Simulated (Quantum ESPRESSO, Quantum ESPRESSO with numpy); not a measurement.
**AgI: polar coupling, polarons and model mobilities**

Wanted: Fröhlich constants, polaron energies and a first estimate of mobilities in AgI.

Main program and level: Quantum ESPRESSO 7.5; DFT PBE, scalar-relativistic, plane waves, PseudoDojo norm-conserving pseudopotentials, table sr-pbe-0.4.1-standard.

Report form: the programs' logs are mostly left out.

The database entry behind the starting cell differs from later determinations by our own check (about 0.3 % short), so it need not match the best structure at ambient conditions.

**1. The structure**

The structure is cubic, space group F-43m (No. 216). Conventional cell: a = 6.473 Å, b = 6.473 Å, c = 6.473 Å, α = 90.00°, β = 90.00°, γ = 90.00°. Ag has 4 I at 2.80 Å nearest. Nearest to I lie 4 Ag at 2.80 Å. Farther neighbours and most contacts between anions are not listed.

**2. Ground state**

The self-consistent density of the unstrained cell, on which its band runs build.

scf.in reads:

```
&control
   calculation = 'scf'
   prefix = 'x'
   outdir = './tmp'
   pseudo_dir = './pseudo'
   tprnfor = .true.
   tstress = .true.
/
&system
   ibrav = 0
   nat = 2
   ntyp = 2
   ecutwfc = 82.0
   occupations = 'fixed'
   nbnd = 15
/
&electrons
   conv_thr = 1.0d-12
   mixing_beta = 0.7
   electron_maxstep = 100
/
ATOMIC_SPECIES
 Ag    107.8682  Ag.upf
 I     126.9045  I.upf
CELL_PARAMETERS angstrom
     0.000000000    3.236500000    3.236500000
     3.236500000    0.000000000    3.236500000
     3.236500000    3.236500000    0.000000000
ATOMIC_POSITIONS crystal
 Ag     0.000000000   0.000000000   0.000000000
 I      0.750000000   0.750000000   0.750000000
K_POINTS automatic
 8 8 8 0 0 0
```

Launch:

```bash
> OMP_NUM_THREADS=1 mpirun -n 4 pw.x -nk 4 -in scf.in > scf.out
```

Run time: 14 s. Hardware: 4 MPI ranks of Arm Neoverse V2, shared host; peak memory 0.1 GiB.

This step gave:

| Quantity | Value |
| --- | --- |
| free energy | -4570.8263 eV |
| energy per atom | -2285.4131 eV |
| volume per atom | 33.90 Å³ |
| pressure | 2.245 GPa |
| gap on the ground-state mesh | 1.339 eV |

At this level the gap is 1.34 eV on the k-mesh of the self-consistent run, which can miss the band edges.

**3. Curvature at the band edges**

The curvature is taken from levels at small steps around each extremum, in 13 directions and at two step lengths.

bands.in reads:

```
&control
  verbosity = 'high'
   calculation = 'bands'
   prefix = 'x'
   outdir = './tmp'
   pseudo_dir = './pseudo'
/
&system
  nbnd = 21
   ibrav = 0
   nat = 2
   ntyp = 2
   ecutwfc = 82.0
   occupations = 'fixed'
/
&electrons
  diago_full_acc = .true.
  diago_thr_init = 1.0d-9
   conv_thr = 1.0d-12
   mixing_beta = 0.7
   electron_maxstep = 100
/
ATOMIC_SPECIES
 Ag    107.8682  Ag.upf
 I     126.9045  I.upf
CELL_PARAMETERS angstrom
     0.000000000    3.236500000    3.236500000
     3.236500000    0.000000000    3.236500000
     3.236500000    3.236500000    0.000000000
ATOMIC_POSITIONS crystal
 Ag     0.000000000   0.000000000   0.000000000
 I      0.750000000   0.750000000   0.750000000
K_POINTS crystal
 106
   0.000000000  0.000000000  0.000000000 1
   0.000000000  0.004120840  0.004120840 1
   0.004120840  0.000000000  0.004120840 1
   0.004120840  0.004120840  0.000000000 1
   0.002913874  0.002913874  0.005827748 1
  -0.002913874  0.002913874  0.000000000 1
   0.002913874  0.005827748  0.002913874 1
  -0.002913874  0.000000000  0.002913874 1
      [... 98 more points cut here ...]
```

Launch:

```bash
> OMP_NUM_THREADS=1 mpirun -n 4 pw.x -nk 4 -in bands.in > bands.out
```

It took 24 s on 4 MPI ranks; peak memory 0.08 GiB; 96 s of CPU time.

Numbers from this step:

```yaml
gap: 1.339 eV
least_direct_gap_at_the_extrema: 1.339 eV
```

Principal masses from central differences at 0.008 and 0.03 1/Å; none where several bands meet, where no mass tensor could be fitted or where the gap at the point is too small for a parabola; 0.04 and 0.08 1/Å away from Γ, extrapolated to zero step, since the plane-wave count jumps with k. Band extrema:

| band | point | k1 | k2 | k3 | valleys in the zone | degeneracy | E - E_VBM (eV) | direct gap there (eV) | m1 (m_e) | m2 (m_e) | m3 (m_e) | DOS mass of one valley (m_e) | conductivity mass (m_e) | non-parabolicity (1/eV) |
| --- | --- | --- | --- | --- | --- | --- | --- | --- | --- | --- | --- | --- | --- | --- |
| conduction | Γ | 0 | 0 | 0 | 1 | 1 | 1.339 | 1.339 | 0.167 | 0.167 | 0.167 | 0.167 | 0.167 | - |
| valence | Γ | 0 | 0 | 0 | 1 | 3 | 0 | 1.339 | - | - | - | - | - | - |

The refined gap is 1.339 eV, within a few meV of the value on the ground-state mesh. The valence top is threefold here, which spin–orbit coupling would split.

**4. Deformation potentials**

Levels of different cells share no zero. Differences between bands need none; single edges are taken against the potential at the nuclei and a deep semicore band.

This step: DFT PBE, scalar-relativistic, plane waves, PseudoDojo norm-conserving pseudopotentials, table sr-pbe-0.4.1-standard (Quantum ESPRESSO with numpy post-processing).

Numbers from this step:

* bulk modulus: 38 GPa
* conduction volume potential: -4.117 eV, from the deepest semicore band
* valence volume potential: -4.135 eV, from the deepest semicore band
* C11: 40.7 GPa
* C12: 36.6 GPa
* C44: 6.8 GPa
* shear deformation potential b: -0.607 eV (Bir-Pikus, valence band at Γ)
* shear deformation potential d: -0.428 eV (Bir-Pikus, valence band at Γ)
* effective acoustic potentials: 4.12, 4.46 eV, electrons and holes, as the scattering model takes them: the volume part, with a shear part where a uniaxial potential or b and d were obtained; below cubic symmetry the r.m.s. over the strain directions that were run, each counted once
* volume deformation potential of the gap: 0.018 eV, dE_gap/dlnV
* pressure coefficient of the gap: -0.5 meV/GPa

Central differences at +-0.01; hydro per unit volume strain; trig: xy = yz = xz; mean over a degenerate set; potential at the nuclei: smooth potential under a Gaussian of 0.2 Å, mean over atoms; neither reference gives absolute potentials. Deformation, by row:

| strain | band | point | kx (Å⁻¹) | ky (Å⁻¹) | kz (Å⁻¹) | dE/d(strain), from the electrostatic potential at the nuclei (eV) | the same from the deepest semicore band (eV) | lowest branch less the mean (eV) | highest branch less the mean (eV) |
| --- | --- | --- | --- | --- | --- | --- | --- | --- | --- |
| hydro | conduction | Γ | 0 | 0 | 0 | -3.796 | -4.117 | - | - |
| hydro | valence | Γ | 0 | 0 | 0 | -3.814 | -4.135 | 0 | 0 |
| zz | conduction | Γ | 0 | 0 | 0 | -3.792 | -4.115 | - | - |
| zz | valence | Γ | 0 | 0 | 0 | -3.809 | -4.132 | -1.215 | 0.607 |
| trig | conduction | Γ | 0 | 0 | 0 | -0.021 | -0.017 | - | - |
| trig | valence | Γ | 0 | 0 | 0 | 0.013 | 0.017 | -1.482 | 0.741 |

One per cent more volume, by uniform scaling, moves the gap of 1.34 eV by +0 meV.

**5. Zone-centre phonons and dielectric response**

The response to fields and displacements at Γ gives ε∞, the Born charges and the optical modes.

This step: DFT PBE, scalar-relativistic, plane waves, PseudoDojo norm-conserving pseudopotentials, table sr-pbe-0.4.1-standard (Quantum ESPRESSO 7.5).

ph.in reads:

```
phonons
&inputph
   prefix = 'x'
   outdir = './tmp'
   fildyn = 'g.dyn'
   tr2_ph = 1.0d-16
   epsil = .true.
/
0.000000000 0.000000000 0.000000000
```

scf.in is that of step 2.

Launch:

```bash
> OMP_NUM_THREADS=1 mpirun -n 4 ph.x -nk 4 -in ph.in > ph.out
```

The job ended after 6.2 min (4 MPI ranks; peak memory 0.27 GiB).

Numbers from this step:

```yaml
gamma_frequencies: 2.98, 2.98, 2.98, 110.8, 110.8, 110.8 cm⁻¹ (negative: imaginary), no sum rule, no LO-TO term
gamma_symmetry: T_2 G_15 P_4 I+R, T_2 G_15 P_4 I+R, T_2 G_15 P_4 I+R, T_2 G_15 P_4 I+R, T_2 G_15 P_4 I+R, T_2 G_15 P_4 I+R
```

ε∞:

```
5.47 0.00 0.00
0.00 5.47 0.00
0.00 0.00 5.47
```

Born charge (rows field, columns displacement), before the sum rule (e), principal values of the symmetric part by kind of site:

| atom | atoms with these values | low | middle | high | mean |
| --- | --- | --- | --- | --- | --- |
| Ag1 | 1 | 1.23 | 1.23 | 1.23 | 1.23 |
| I2 | 1 | -1.24 | -1.24 | -1.24 | -1.24 |

In full for Ag1:

```
1.23 0.00 0.00
0.00 1.23 0.00
0.00 0.00 1.23
```

Normalised displacements of the dynamical-matrix file; no sum rule. The modes at Γ (shares of kinetic energy by element, %):

| mode | frequency (cm⁻¹) | symmetry | Ag % | I % |
| --- | --- | --- | --- | --- |
| 1 | 3.0 | T_2 G_15 P_4 I+R | 46 | 54 |
| 2 | 3.0 | T_2 G_15 P_4 I+R | 46 | 54 |
| 3 | 3.0 | T_2 G_15 P_4 I+R | 46 | 54 |
| 4 | 110.8 | T_2 G_15 P_4 I+R | 54 | 46 |
| 5 | 110.8 | T_2 G_15 P_4 I+R | 54 | 46 |
| 6 | 110.8 | T_2 G_15 P_4 I+R | 54 | 46 |

Displacements in mode 6 (110.8 cm⁻¹), the largest set to 1:
```
Ag1 -0.07  1.00  0.00
I2   0.06 -0.85  0.00
```

The ε∞ is isotropic, 5.47. Mean Born charge (rows field, columns displacement), before the sum rule: Ag1 1.23, I2 -1.24 e.

**6. Modes, infrared intensities and the static constant**

The dynamical matrix is diagonalised with the sum rule, and the modes' dipoles give the ionic part of the static constant.

dynmat.in reads:

```
&input
   fildyn = 'g.dyn'
   asr = 'simple'
   fileig = 'dynmat.eig'
   lperm = .true.
/
```

Launch:

```bash
> dynmat.x -in dynmat.in > dynmat.out
```

It took 0.48 s on 1 thread; peak memory 0.27 GiB.

This step gave:

```
frequencies : 0, 0, 0, 110.7, 110.7, 110.7 cm⁻¹
```

Unit eigenvectors of the mass-weighted matrix after the sum rule; no LO-TO term. Modes at Γ, with each element's share of the kinetic energy:

```csv
mode,frequency (cm⁻¹),symmetry,Ag %,I %
1,0.0,T_2 G_15 P_4 I+R,46,54
2,0.0,T_2 G_15 P_4 I+R,46,54
3,0.0,T_2 G_15 P_4 I+R,46,54
4,110.7,T_2 G_15 P_4 I+R,54,46
5,110.7,T_2 G_15 P_4 I+R,54,46
6,110.7,T_2 G_15 P_4 I+R,54,46
```

Each mode apart, no LO-TO term. Infrared lines, with heights relative to the strongest:

| position (cm⁻¹) | lines merged | label | IR intensity, relative |
| --- | --- | --- | --- |
| 111 | 3 | T_2 G_15 P_4 I+R | 100 |

ε₀ (ions relaxed, fixed cell):

```
7.01 0.00 0.00
0.00 7.01 0.00
0.00 0.00 7.01
```

The highest mode in this list at Γ, 110.7 cm⁻¹, has its largest share on Ag (54 % of the kinetic energy). The strongest infrared line lies at 111 cm⁻¹ (T_2 G_15 P_4 I+R).

**7. Zone-centre modes with the field of longitudinal waves**

dynmat.in reads:

```
&input
   fildyn = 'g.dyn'
   asr = 'simple'
   fileig = 'dynmat.eig'
   q(1) = 1.0
   q(2) = 0.0
   q(3) = 0.0
/
```

Launch:

```bash
> dynmat.x -in dynmat.in > dynmat.out
```

Elapsed: 0.47 s, on 1 thread; peak memory 0.27 GiB.

This step gave:

* frequencies: 0, 0, 0, 110.7, 110.7, 125.3 cm⁻¹

**8. Models fed with these numbers**

The masses and dielectric data now enter closed formulas: Feynman's polaron for polar coupling, and, with the potentials and the stiffness, relaxation times for acoustic, polar and impurity scattering.

This step: DFT PBE, scalar-relativistic, plane waves, PseudoDojo norm-conserving pseudopotentials, table sr-pbe-0.4.1-standard (Quantum ESPRESSO with numpy post-processing).

This step gave:

```yaml
electron_hydrogenic_level: 46.2 meV, effective-mass donor or acceptor, conductivity mass and static constant
electron_bohr_radius: 22.2 Å
froehlich_estimate_of_the_gap_shift: -25.6 meV, zero-point, weak-coupling estimate
```

Parabolic valleys; elastic rates added, polar scattering with in-scattering (Rode's ladder). Electrons at 300 K, model:

```csv
n = N_ionised (cm^-3),mobility (cm²/Vs),|S| (uV/K),conductivity (S/cm),power factor (uW/cm K²)
1.00e15,522,875,0.0836,0.0641
1.00e16,506,680,0.81,0.375
1.00e17,448,493,7.19,1.75
1.00e18,352,307,56.4,5.32
1.00e19,270,130,433,7.36
1.00e20,198,35,3170,3.93
```

Parabolic valleys; elastic rates added, polar scattering with in-scattering (Rode's ladder). Holes at 300 K, model:

```
n = N_ionised (cm^-3)  mobility (cm²/Vs)  |S| (uV/K)  conductivity (S/cm)  power factor (uW/cm K²)
              1.00e15               36.7        1181              0.00588                  0.00821
              1.00e16               36.4         984               0.0583                   0.0565
              1.00e17               34.9         790                0.558                    0.349
              1.00e18               30.2         604                 4.84                     1.76
              1.00e19               23.8         412                 38.1                     6.46
              1.00e20               22.3         206                  357                     15.2
```

Isotropic Froehlich model, one effective LO mode; binding, v, w, mass and radius near 0 K, while the mobility takes v and w at 300 K. Polarons, by row:

```csv
carrier,Froehlich alpha,alpha hw (meV),Feynman binding energy (meV),v,w,model mass v²/w² (band masses),radius (Å),Hellwarth mobility at 300 K (cm²/Vs)
electron,0.485,7.54,7.62,3,2.89,1.08,141,490
hole,1.16,18.1,18.4,3.08,2.79,1.22,37.4,39
```

300 K, model. Mobility against carriers; values in cm²/Vs:

```csv
carriers (cm^-3),"electron, mobility","hole, mobility"
1.0e15,522,36.7
1.0e16,506,36.4
1.0e17,448,34.9
1.0e18,352,30.2
1.0e19,270,23.8
1.0e20,198,22.3
```

Models at n = N_ionised = 1e16 cm^-3; no intervalley or optical deformation scattering. The electron mobility by temperature; values in cm²/Vs:

```csv
temperature (K),Hellwarth polaron,acoustic,polar optical,impurity,total
100,1320,72600,2160,9640,1280
150,834,39600,1060,14800,842
200,651,25700,760,20300,664
300,490,14000,552,32500,506
400,412,9110,464,45800,426
500,363,6520,412,60100,374
700,304,3930,347,91200,307
```

Models at n = N_ionised = 1e16 cm^-3; no intervalley or optical deformation scattering. Table of hole mobility by temperature; values in cm²/Vs:

```csv
temperature (K),Hellwarth polaron,acoustic,polar optical,impurity,total
100,101,951,192,3400,132
150,64.5,518,93.4,5490,73.7
200,51,336,66.8,7770,53.2
300,39,183,48.5,12800,36.4
400,33.2,119,40.8,18500,28.4
500,29.5,85.1,36.2,24500,23.4
700,25,51.3,30.5,37800,17.4
```

Formulas: α = (e²/4πε₀ħ)(1/ε∞ − 1/ε₀)√(m/2ħω) with the density-of-states mass of one valley; Feynman's variational v and w at temperature (Ōsaka), with Hellwarth's mobility on the conductivity mass; acoustic rate ∝ D² kT g(E)/C; Brooks–Herring impurities; elastic rates added at each energy, and the polar term solved with its in-scattering on Rode's ladder of energies E ± ħω; hydrogenic level 13.6 eV · m/ε₀² on the conductivity mass.

The models took:

| Quantity | Value |
| --- | --- |
| masses from | DFT PBE, scalar-relativistic, plane waves, PseudoDojo norm-conserving pseudopotentials, table sr-pbe-0.4.1-standard  |
| coupling from | DFT PBE, scalar-relativistic, plane waves, PseudoDojo norm-conserving pseudopotentials, table sr-pbe-0.4.1-standard  |
| ε∞ | 5.475  |
| ε static | 7.015  |
| LO energy | 15.54 meV, effective (Hellwarth-Biaggio B) |
| longitudinal modulus | 44.5 GPa |
| potential reference | deepest semicore band  |
| electron DOS mass | 0.167 m_e, one valley and band |
| electron conductivity mass | 0.167 m_e |
| electron valleys or bands | 1  |
| electron deformation potential | 4.12 eV (0.5 at least) |
| hole DOS mass | 0.961 m_e, one valley and band |
| hole conductivity mass | 0.794 m_e |
| hole valleys or bands | 3  |
| hole deformation potential | 4.46 eV (0.5 at least) |

**9. Outcome**

```json
{
 "electron polaron": "α = 0.485, binding 7.62 meV, Hellwarth mobility (polar modes) 490 cm²/Vs at 300 K",
 "hole polaron": "α = 1.16, binding 18.4 meV, Hellwarth mobility (polar modes) 39 cm²/Vs at 300 K",
 "electron mobility, model, 300 K, 1e17 cm⁻³": "448 cm²/Vs",
 "hole mobility, model, 300 K, 1e17 cm⁻³": "34.9 cm²/Vs",
 "electron hydrogenic level": "46.2 meV, effective-mass donor or acceptor, conductivity mass and static constant",
 "electron bohr radius": "22.2 Å",
 "Fröhlich estimate of the gap shift": "-25.6 meV, zero-point, weak-coupling estimate"
}
```

In words: The electron couples weakly to the polar modes (α under 1), and a band picture holds. The hole couples with intermediate strength, and forms a large polaron of raised mass. The continuum model cannot tell whether a carrier traps itself on a few atoms, as holes do in many halides and oxides. Two models stand side by side: the polaron model dresses the carrier and counts polar modes alone, while the relaxation-time model keeps the bare mass and adds acoustic and impurity scattering, so their mobilities need not agree. Hellwarth's formula also reads low where kT is well under the phonon energy, by about 3kT/2ħω. For electrons at 300 K and 1e16 cm⁻³ the polar optical scattering limits the model's mobility. For holes at 300 K and 1e16 cm⁻³ the polar optical scattering limits the model's mobility. These are closed-form models on parabolic, isotropic bands, good for trends. They leave out intervalley, optical deformation and piezoelectric scattering, so where polar coupling is weak the mobilities can be several times too high, for holes up to ten times. Semilocal functionals usually give gaps that are too small, and light masses that are too light along with them. Spin–orbit coupling is left out, which can shift and split bands of the heavier elements.

[Launcher and loader lines and one remark on files are left out of these logs.]

[Logs are printed without paths, hosts, clocks, repeated set-up lines and the standing remarks that a program may print on its own settings, such as how far it seeks lower states.]

[Hosts, paths, dates, database ids (printed as entryN), source tags and the programs' standing remarks are cut or masked in the printed files.]
